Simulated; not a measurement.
## Cost against accuracy in the optics of CdI2

Aim: to see which settings the spectrum of CdI2 depends on, and what each costs. The cell comes from an older database entry, whose edges can differ from later determinations, mostly by under a per cent.

Main program and level: unnamed code; DFT, PBEsol, plane-wave PAW, default files, scalar-relativistic, independent-particle optical response without local fields.

**1. Set-up**

It takes space group P-3m1 (No. 164, trigonal). Conventional cell: a = 4.244 Å, b = 4.244 Å, c = 6.859 Å, α = 90.00°, β = 90.00°, γ = 120.00°. I has 3 Cd at 2.99 Å nearest. Nearest to Cd lie 6 I at 2.99 Å. Farther neighbours and most contacts between anions are not listed.

Structure file:

```cif
data_structure
_symmetry_space_group_name_H-M 'P-3m1'
_symmetry_Int_Tables_number 164
_cell_length_a 4.2440
_cell_length_b 4.2440
_cell_length_c 6.8590
_cell_angle_alpha 90.000
_cell_angle_beta 90.000
_cell_angle_gamma 120.000
_cell_volume 106.99
loop_
_atom_site_label
_atom_site_type_symbol
_atom_site_symmetry_multiplicity
_atom_site_Wyckoff_symbol
_atom_site_fract_x
_atom_site_fract_y
_atom_site_fract_z
_atom_site_occupancy
I1 I 2 d 0.66667 0.33333 0.75080 1
Cd1 Cd 1 a 0.00000 0.00000 0.00000 1
```

**2. Spectrum**

With the density converged, the vertical transitions are summed over the zone.

input.yaml

```yaml
crystal:
  lattice:
    - [4.244, 0.0, 0.0]
    - [-2.122, 3.6754118137, 0.0]
    - [0.0, 0.0, 6.859]
  atoms:
    - { symbol: I, position: [0.6666666667, 0.3333333333, 0.7508] }
    - { symbol: I, position: [0.3333333333, 0.6666666667, 0.2492] }
    - { symbol: Cd, position: [0.0, 0.0, 0.0] }
kpoints:
  mp_grid: { grid: [7, 7, 4] }
scf:
  occupations: { method: fixed }
hamiltonian:
  xc: pbesol
  pseudopotentials: { kind: paw }
output:
  optics:
    e_range: [0, 14]
    de: 0.05
    sigma: 0.1
    nscf_kmesh: { grid: [6, 6, 4] }
    bands: { spectra_wanted_up_to: 14 }
```

On the command line:

```bash
> dft run input.yaml --threads 4 --pin off --max-ram 8192MiB --backend cpu --events-out ev --progress --plain --runs-dir out
```

Numbers of over 12 decimals in the logs are rounded to 6 here.

Log:

```text
[...]
Crystal: 3 atoms, lattice volume = 106.990 Å³
Basis set: ecut = 420 eV, 2081 PW (Γ)
Bands: 33, of which v1, the nominal top of the filled ones, is band 27 counted from 1 (26 counted from 0)
[...]
Space group: P-3m1 (ITA 164), of the structure as read, at distance tolerance 4.7e-5 Å
k-points: 28 of 196
[...]
preconditioner: auto → Resta (q_TF=auto, 2.434 Å⁻¹)  ε∞=3.5  [insulator: Δε(μ)=2.321 eV  Ē_g=11.482 eV  n_scr=22 (ndim 8)  ℏωp=18.3 eV  f_vac=0.132  ε∞_Penn≈3.5]
[...]
SCF 1 converged in 10 iterations: F = -23050.323995 eV  dr2 = 1.65e-12
[...]
SCF converged after 10 iterations
Free energy (F): -23050.323995 eV
[...]
Fermi energy:    6.125663 eV
[...]
(head of the table of spectra)
# eps_inf(xx yy zz) = 6.276809 6.276809 6.090234
# eps_inf_bands = all
# eps_inf_summed_bands(xx yy zz) = 6.159040 6.159040 5.972171
# eps_inf_completed(xx yy zz) = 6.276809 6.276809 6.090234
# k_sum = mesh_cells
# eps2_relative_error = 0.0011
# eps_inf_relative_error = 0.0038
# f_sum_n_eff(xx yy zz) = 24.673466 24.673466 24.683773 of n_electrons = 54.000000
# f_sum_n_eff_momentum_only(xx yy zz) = 15.790148 15.790148 15.762849
# n_bands = 59
# n_bands_set_by = photon_energy
# valid_up_to_ev = 21.478742
# evaluated_top_ev = 126.600000
# all_electron_strengths = true
# band_completion = completed
# lanczos_steps = 7
# wanted_up_to_ev = 14.000000
# change_inside_cells = 0.0004 (estimated)
```

Run time: 85 s. Hardware: 4 threads of Intel Xeon at 2.50GHz (Skylake/Cascade Lake), shared host; peak memory 1.1 GiB; 5.4 min of CPU time.

Read-outs, printed or worked out from the files:

| Item | Value |
| --- | --- |
| electronic dielectric constant ε∞, mean over x, y and z (by symmetry where fewer were run) | 6.215 |
| absorption onset, first axis (α over 10⁴ cm⁻¹, or the direct gap if that lies higher) | 2.579 eV |
| main peak of Im epsilon, first axis | 5.158 eV |
| photocurrent from vertical transitions in a film 500 nm thick on a perfect mirror (two passes), AM1.5G, no front reflection, all carriers collected | 5.404 mA/cm² |
| least direct gap on the mesh | 2.514 eV |
| bands summed | 59 |
| spectra valid up to | 21.48 eV |
| program's estimate of the k-sum error in Im epsilon | 0.11 % |
| electrons in the f-sum | 24.67 |

The Im ε has structure finer than the step of the table below, so its rows give means over 0.5 eV, whole bins alone (the curve runs from 0 to 14 eV). Peaks (eV: height): E ∥ x or y 3.90: 10.4, 5.15: 10.8, 6.40: 7.44, 7.95: 6.40; E ∥ z 3.40: 5.73, 4.50: 5.23, 5.60: 12.2, 6.70: 9.66, 8.20: 4.94.

Im ε against photon energy; means over each step:

| photon energy (eV) | E ∥ x or y | E ∥ z |
| --- | --- | --- |
| 2.0 | 0 | 0 |
| 2.5 | 0.244 | 0.419 |
| 3.0 | 1.91 | 3.97 |
| 3.5 | 5.04 | 5.49 |
| 4.0 | 9.33 | 4.20 |
| 4.5 | 6.99 | 4.64 |
| 5.0 | 8.05 | 4.57 |
| 5.5 | 9.73 | 11.3 |
| 6.0 | 6.25 | 8.72 |
| 6.5 | 6.82 | 7.97 |
| 7.0 | 5.20 | 7.65 |
| 7.5 | 5.17 | 4.07 |
| 8.0 | 5.61 | 4.53 |
| 8.5 | 3.41 | 4.08 |
| 9.0 | 2.82 | 3.14 |
| 9.5 | 2.71 | 2.38 |
| 10.0 | 2.03 | 1.97 |
| 10.5 | 1.65 | 1.68 |
| 11.0 | 1.36 | 1.55 |
| 11.5 | 1.18 | 1.25 |
| 12.0 | 1.08 | 0.951 |
| 12.5 | 1.12 | 1.14 |
| 13.0 | 1.01 | 1.02 |
| 13.5 | 1.01 | 1.03 |

**3. Scissors of 0.4 eV**

A scissors shift moves all empty bands up rigidly, as a cheap stand-in for the quasiparticle correction.

input.yaml, as its differences from that of step 2:

```diff
@@ -21,2 +21,3 @@
     sigma: 0.1
+    scissors: 0.4
     nscf_kmesh: { grid: [6, 6, 4] }
```

Log:

```text
[...]
Crystal: 3 atoms, lattice volume = 106.990 Å³
Basis set: ecut = 420 eV, 2081 PW (Γ)
Bands: 33, of which v1, the nominal top of the filled ones, is band 27 counted from 1 (26 counted from 0)
[...]
k-points: 28 of 196
[...]
SCF 1 converged in 10 iterations: F = -23050.323995 eV  dr2 = 1.65e-12
[...]
SCF converged after 10 iterations
Free energy (F): -23050.323995 eV
[...]
Fermi energy:    6.125663 eV
[...]
(head of the table of spectra)
# eps_inf(xx yy zz) = 5.914866 5.914866 5.742010
# eps_inf_bands = all
# eps_inf_summed_bands(xx yy zz) = 5.791941 5.791941 5.618776
# eps_inf_completed(xx yy zz) = 5.914866 5.914866 5.742010
# k_sum = mesh_cells
# eps2_relative_error = 0.0011
# eps_inf_relative_error = 0.0038
# f_sum_n_eff(xx yy zz) = 23.821616 23.821616 23.813459 of n_electrons = 54.000000
# f_sum_n_eff_momentum_only(xx yy zz) = 15.576253 15.576253 15.547290
# n_bands = 57
# n_bands_set_by = photon_energy
# valid_up_to_ev = 20.717264
# evaluated_top_ev = 126.200000
# all_electron_strengths = true
# band_completion = completed
# lanczos_steps = 8
# wanted_up_to_ev = 14.000000
# change_inside_cells = 0.0004 (estimated)
```

It took 81 s on 4 threads; peak memory 1 GiB.

Read-outs, printed or worked out from the files:

```
electronic dielectric constant ε∞, mean over x, y and z (by symmetry where fewer were run)                                                          : 5.857
absorption onset, first axis (α over 10⁴ cm⁻¹, or the direct gap if that lies higher)                                                               : 2.970 eV
main peak of Im epsilon, first axis                                                                                                                 : 5.558 eV
photocurrent from vertical transitions in a film 500 nm thick on a perfect mirror (two passes), AM1.5G, no front reflection, all carriers collected : 2.089 mA/cm²
least direct gap on the mesh                                                                                                                        : 2.914 eV
bands summed                                                                                                                                        : 57
spectra valid up to                                                                                                                                 : 20.72 eV
electrons in the f-sum                                                                                                                              : 23.82
```

The Im ε, E ∥ x or y has structure finer than the step of the table below, so its rows give means over 0.25 eV, whole bins alone (the curve runs from 0 to 14 eV). Peaks (eV: height): base run 3.900: 10.4, 5.150: 10.8, 6.400: 7.44, 7.950: 6.40; scissors of 0.4 eV 4.300: 10.4, 5.550: 10.8, 6.800: 7.44, 8.350: 6.40.

The runs together, line E ∥ x or y. Table of Im ε, E ∥ x or y by photon energy; means over each step:

| photon energy (eV) | base run | scissors of 0.4 eV |
| --- | --- | --- |
| 2.25 | 1.6e-4 | 0 |
| 2.50 | 0.111 | 0 |
| 2.75 | 1.05 | 0.00450 |
| 3.00 | 1.86 | 0.387 |
| 3.25 | 3.11 | 1.43 |
| 3.50 | 4.64 | 2.21 |
| 3.75 | 8.54 | 3.82 |
| 4.00 | 9.45 | 5.73 |
| 4.25 | 8.49 | 9.77 |
| 4.50 | 7.22 | 8.86 |
| 4.75 | 5.13 | 8.26 |
| 5.00 | 8.21 | 6.07 |
| 5.25 | 10.6 | 5.63 |
| 5.50 | 9.83 | 9.90 |
| 5.75 | 8.12 | 10.4 |
| 6.00 | 5.84 | 9.31 |
| 6.25 | 6.45 | 7.04 |
| 6.50 | 6.96 | 5.70 |
| 6.75 | 6.00 | 7.04 |
| 7.00 | 5.02 | 6.59 |
| 7.25 | 5.17 | 5.48 |
| 7.50 | 5.32 | 5.03 |
| 7.75 | 5.09 | 5.31 |
| 8.00 | 6.02 | 5.07 |
| 8.25 | 4.63 | 5.64 |
| 8.50 | 3.27 | 5.58 |
| 8.75 | 2.78 | 4.01 |
| 9.00 | 2.75 | 3.01 |
| 9.25 | 3.07 | 2.70 |
| 9.50 | 2.73 | 2.90 |
| 9.75 | 2.19 | 3.02 |
| 10.00 | 2.02 | 2.49 |
| 10.25 | 1.94 | 2.07 |
| 10.50 | 1.64 | 2.02 |
| 10.75 | 1.42 | 1.82 |
| 11.00 | 1.35 | 1.54 |
| 11.25 | 1.32 | 1.37 |
| 11.50 | 1.17 | 1.35 |
| 11.75 | 1.09 | 1.27 |
| 12.00 | 1.07 | 1.11 |
| 12.25 | 1.11 | 1.08 |
| 12.50 | 1.13 | 1.07 |
| 12.75 | 1.08 | 1.14 |
| 13.00 | 1.02 | 1.11 |
| 13.25 | 0.949 | 1.07 |
| 13.50 | 1.03 | 0.973 |
| 13.75 | 1.03 | 0.976 |

ε∞ goes from 6.21 to 5.86, the least direct gap goes from 2.51 to 2.91 eV, the onset goes from 2.58 to 2.97 eV and the main peak goes from 5.16 to 5.56 eV, at about the same cost.

**4. Scissors of 0.8 eV**

The gap is opened by hand; the transitions move up and the static response falls.

input.yaml, as its differences from that of step 3:

```diff
@@ -21,3 +21,3 @@
     sigma: 0.1
-    scissors: 0.4
+    scissors: 0.8
     nscf_kmesh: { grid: [6, 6, 4] }
```

Log:

```text
[...]
Crystal: 3 atoms, lattice volume = 106.990 Å³
Basis set: ecut = 420 eV, 2081 PW (Γ)
Bands: 33, of which v1, the nominal top of the filled ones, is band 27 counted from 1 (26 counted from 0)
[...]
k-points: 28 of 196
[...]
SCF 1 converged in 10 iterations: F = -23050.323995 eV  dr2 = 1.65e-12
[...]
SCF converged after 10 iterations
Free energy (F): -23050.323995 eV
[...]
Fermi energy:    6.125663 eV
[...]
(head of the table of spectra)
# eps_inf(xx yy zz) = 5.604826 5.604826 5.444257
# eps_inf_bands = all
# eps_inf_summed_bands(xx yy zz) = 5.479673 5.479673 5.319256
# eps_inf_completed(xx yy zz) = 5.604826 5.604826 5.444257
# k_sum = mesh_cells
# eps2_relative_error = 0.0011
# eps_inf_relative_error = 0.0038
# f_sum_n_eff(xx yy zz) = 23.410192 23.410192 23.374657 of n_electrons = 54.000000
# f_sum_n_eff_momentum_only(xx yy zz) = 15.465904 15.465904 15.437490
# n_bands = 56
# n_bands_set_by = photon_energy
# valid_up_to_ev = 21.023827
# evaluated_top_ev = 125.700000
# all_electron_strengths = true
# band_completion = completed
# lanczos_steps = 8
# wanted_up_to_ev = 14.000000
# change_inside_cells = 0.0004 (estimated)
```

The job ended after 80 s (4 threads; peak memory 1 GiB).

This step gave:

| Quantity | Value |
| --- | --- |
| electronic dielectric constant ε∞, mean over x, y and z (by symmetry where fewer were run) | 5.551 |
| absorption onset, first axis (α over 10⁴ cm⁻¹, or the direct gap if that lies higher) | 3.363 eV |
| main peak of Im epsilon, first axis | 5.958 eV |
| photocurrent from vertical transitions in a film 500 nm thick on a perfect mirror (two passes), AM1.5G, no front reflection, all carriers collected | 0.6964 mA/cm² |
| least direct gap on the mesh | 3.314 eV |
| bands summed | 56 |
| spectra valid up to | 21.02 eV |
| electrons in the f-sum | 23.41 |

The Im ε, E ∥ x or y has structure finer than the step of the table below, so its rows give means over 0.5 eV, whole bins alone (the curve runs from 0 to 14 eV). Peaks (eV: height): base run 3.90: 10.4, 5.15: 10.8, 6.40: 7.44, 7.95: 6.40; scissors of 0.8 eV 4.70: 10.4, 5.95: 10.8, 7.20: 7.44, 8.75: 6.40.

The runs together, line E ∥ x or y. The Im ε, E ∥ x or y by photon energy; means over each step:

| photon energy (eV) | base run | scissors of 0.8 eV |
| --- | --- | --- |
| 2.0 | 0 | 0 |
| 2.5 | 0.244 | 0 |
| 3.0 | 1.91 | 8.4e-4 |
| 3.5 | 5.04 | 0.822 |
| 4.0 | 9.33 | 2.88 |
| 4.5 | 6.99 | 7.48 |
| 5.0 | 8.05 | 8.66 |
| 5.5 | 9.73 | 5.86 |
| 6.0 | 6.25 | 10.0 |
| 6.5 | 6.82 | 8.38 |
| 7.0 | 5.20 | 6.30 |
| 7.5 | 5.17 | 6.14 |
| 8.0 | 5.61 | 5.15 |
| 8.5 | 3.41 | 5.31 |
| 9.0 | 2.82 | 4.94 |
| 9.5 | 2.71 | 2.88 |
| 10.0 | 2.03 | 2.95 |
| 10.5 | 1.65 | 2.32 |
| 11.0 | 1.36 | 1.94 |
| 11.5 | 1.18 | 1.47 |
| 12.0 | 1.08 | 1.32 |
| 12.5 | 1.12 | 1.10 |
| 13.0 | 1.01 | 1.10 |
| 13.5 | 1.01 | 1.09 |

ε∞ goes from 6.21 to 5.55, the least direct gap goes from 2.51 to 3.31 eV, the onset goes from 2.58 to 3.36 eV and the main peak goes from 5.16 to 5.96 eV, at about the same cost.

**5. Scissors of 1.2 eV**

input.yaml, as its differences from that of step 4:

```diff
@@ -21,3 +21,3 @@
     sigma: 0.1
-    scissors: 0.8
+    scissors: 1.2
     nscf_kmesh: { grid: [6, 6, 4] }
```

Log:

```text
[...]
Crystal: 3 atoms, lattice volume = 106.990 Å³
Basis set: ecut = 420 eV, 2081 PW (Γ)
Bands: 33, of which v1, the nominal top of the filled ones, is band 27 counted from 1 (26 counted from 0)
[...]
k-points: 28 of 196
[...]
SCF 1 converged in 10 iterations: F = -23050.323995 eV  dr2 = 1.65e-12
[...]
SCF converged after 10 iterations
Free energy (F): -23050.323995 eV
[...]
Fermi energy:    6.125663 eV
[...]
(head of the table of spectra)
# eps_inf(xx yy zz) = 5.335555 5.335555 5.186448
# eps_inf_bands = all
# eps_inf_summed_bands(xx yy zz) = 5.207925 5.207925 5.059170
# eps_inf_completed(xx yy zz) = 5.335555 5.335555 5.186448
# k_sum = mesh_cells
# eps2_relative_error = 0.0012
# eps_inf_relative_error = 0.0038
# f_sum_n_eff(xx yy zz) = 22.940876 22.940876 22.934037 of n_electrons = 54.000000
# f_sum_n_eff_momentum_only(xx yy zz) = 15.347609 15.347609 15.312325
# n_bands = 55
# n_bands_set_by = photon_energy
# valid_up_to_ev = 20.853742
# evaluated_top_ev = 125.850000
# all_electron_strengths = true
# band_completion = completed
# lanczos_steps = 8
# wanted_up_to_ev = 14.000000
# change_inside_cells = 0.0004 (estimated)
```

Elapsed: 74 s, on 4 threads; peak memory 0.97 GiB; 4.7 min of CPU time.

This step gave:

- electronic dielectric constant ε∞, mean over x, y and z (by symmetry where fewer were run): 5.286
- absorption onset, first axis (α over 10⁴ cm⁻¹, or the direct gap if that lies higher): 3.757 eV
- main peak of Im epsilon, first axis: 6.358 eV
- photocurrent from vertical transitions in a film 500 nm thick on a perfect mirror (two passes), AM1.5G, no front reflection, all carriers collected: 0.1305 mA/cm²
- least direct gap on the mesh: 3.714 eV
- bands summed: 55
- spectra valid up to: 20.85 eV
- program's estimate of the k-sum error in Im epsilon: 0.12 %
- electrons in the f-sum: 22.94

The Im ε, E ∥ x or y has structure finer than the step of the table below, so its rows give means over 0.5 eV, whole bins alone (the curve runs from 0 to 14 eV). Peaks (eV: height): base run 3.90: 10.4, 5.15: 10.8, 6.40: 7.44, 7.95: 6.40; scissors of 1.2 eV 5.10: 10.4, 6.35: 10.8, 7.60: 7.44, 9.15: 6.40.

The runs together, line E ∥ x or y. Im ε, E ∥ x or y against photon energy; means over each step:

| photon energy (eV) | base run | scissors of 1.2 eV |
| --- | --- | --- |
| 2.0 | 0 | 0 |
| 2.5 | 0.244 | 0 |
| 3.0 | 1.91 | 0 |
| 3.5 | 5.04 | 0.0125 |
| 4.0 | 9.33 | 1.18 |
| 4.5 | 6.99 | 3.40 |
| 5.0 | 8.05 | 8.47 |
| 5.5 | 9.73 | 8.26 |
| 6.0 | 6.25 | 6.03 |
| 6.5 | 6.82 | 10.3 |
| 7.0 | 5.20 | 7.56 |
| 7.5 | 5.17 | 6.56 |
| 8.0 | 5.61 | 5.74 |
| 8.5 | 3.41 | 5.24 |
| 9.0 | 2.82 | 5.47 |
| 9.5 | 2.71 | 4.35 |
| 10.0 | 2.03 | 2.78 |
| 10.5 | 1.65 | 2.96 |
| 11.0 | 1.36 | 2.17 |
| 11.5 | 1.18 | 1.86 |
| 12.0 | 1.08 | 1.41 |
| 12.5 | 1.12 | 1.28 |
| 13.0 | 1.01 | 1.08 |
| 13.5 | 1.01 | 1.12 |

ε∞ goes from 6.21 to 5.29, the least direct gap goes from 2.51 to 3.71 eV, the onset goes from 2.58 to 3.76 eV and the main peak goes from 5.16 to 6.36 eV, at about the same cost.

**6. Scissors of 1.6 eV**

input.yaml, as its differences from that of step 5:

```diff
@@ -21,3 +21,3 @@
     sigma: 0.1
-    scissors: 1.2
+    scissors: 1.6
     nscf_kmesh: { grid: [6, 6, 4] }
```

Log:

```text
[...]
Crystal: 3 atoms, lattice volume = 106.990 Å³
Basis set: ecut = 420 eV, 2081 PW (Γ)
Bands: 33, of which v1, the nominal top of the filled ones, is band 27 counted from 1 (26 counted from 0)
[...]
k-points: 28 of 196
[...]
SCF 1 converged in 10 iterations: F = -23050.323995 eV  dr2 = 1.65e-12
[...]
SCF converged after 10 iterations
Free energy (F): -23050.323995 eV
[...]
Fermi energy:    6.125663 eV
[...]
(head of the table of spectra)
# eps_inf(xx yy zz) = 5.098847 5.098847 4.959917
# eps_inf_bands = all
# eps_inf_summed_bands(xx yy zz) = 4.969231 4.969231 4.830290
# eps_inf_completed(xx yy zz) = 5.098847 5.098847 4.959917
# k_sum = mesh_cells
# eps2_relative_error = 0.0011
# eps_inf_relative_error = 0.0038
# f_sum_n_eff(xx yy zz) = 22.489543 22.489543 22.463075 of n_electrons = 54.000000
# f_sum_n_eff_momentum_only(xx yy zz) = 15.238999 15.238999 15.173273
# n_bands = 54
# n_bands_set_by = photon_energy
# valid_up_to_ev = 21.076609
# evaluated_top_ev = 125.550000
# all_electron_strengths = true
# band_completion = completed
# lanczos_steps = 8
# wanted_up_to_ev = 14.000000
# change_inside_cells = 0.0004 (estimated)
```

It took 73 s on 4 threads; peak memory 1 GiB; 4.6 min of CPU time.

Numbers from this step:

```
electronic dielectric constant ε∞, mean over x, y and z (by symmetry where fewer were run) : 5.053
absorption onset, first axis (α over 10⁴ cm⁻¹, or the direct gap if that lies higher)      : 4.152 eV
main peak of Im epsilon, first axis                                                        : 6.759 eV
least direct gap on the mesh                                                               : 4.114 eV
bands summed                                                                               : 54
spectra valid up to                                                                        : 21.08 eV
program's estimate of the k-sum error in Im epsilon                                        : 0.11 %
electrons in the f-sum                                                                     : 22.49
```

[end of part 1 of 2]

[Logs are printed without paths, hosts, clocks, repeated set-up lines and the standing remarks that a program may print on its own settings, such as how far it seeks lower states.]

[Hosts, paths, dates, database ids (printed as entryN), source tags and the programs' standing remarks are cut or masked in the printed files.]
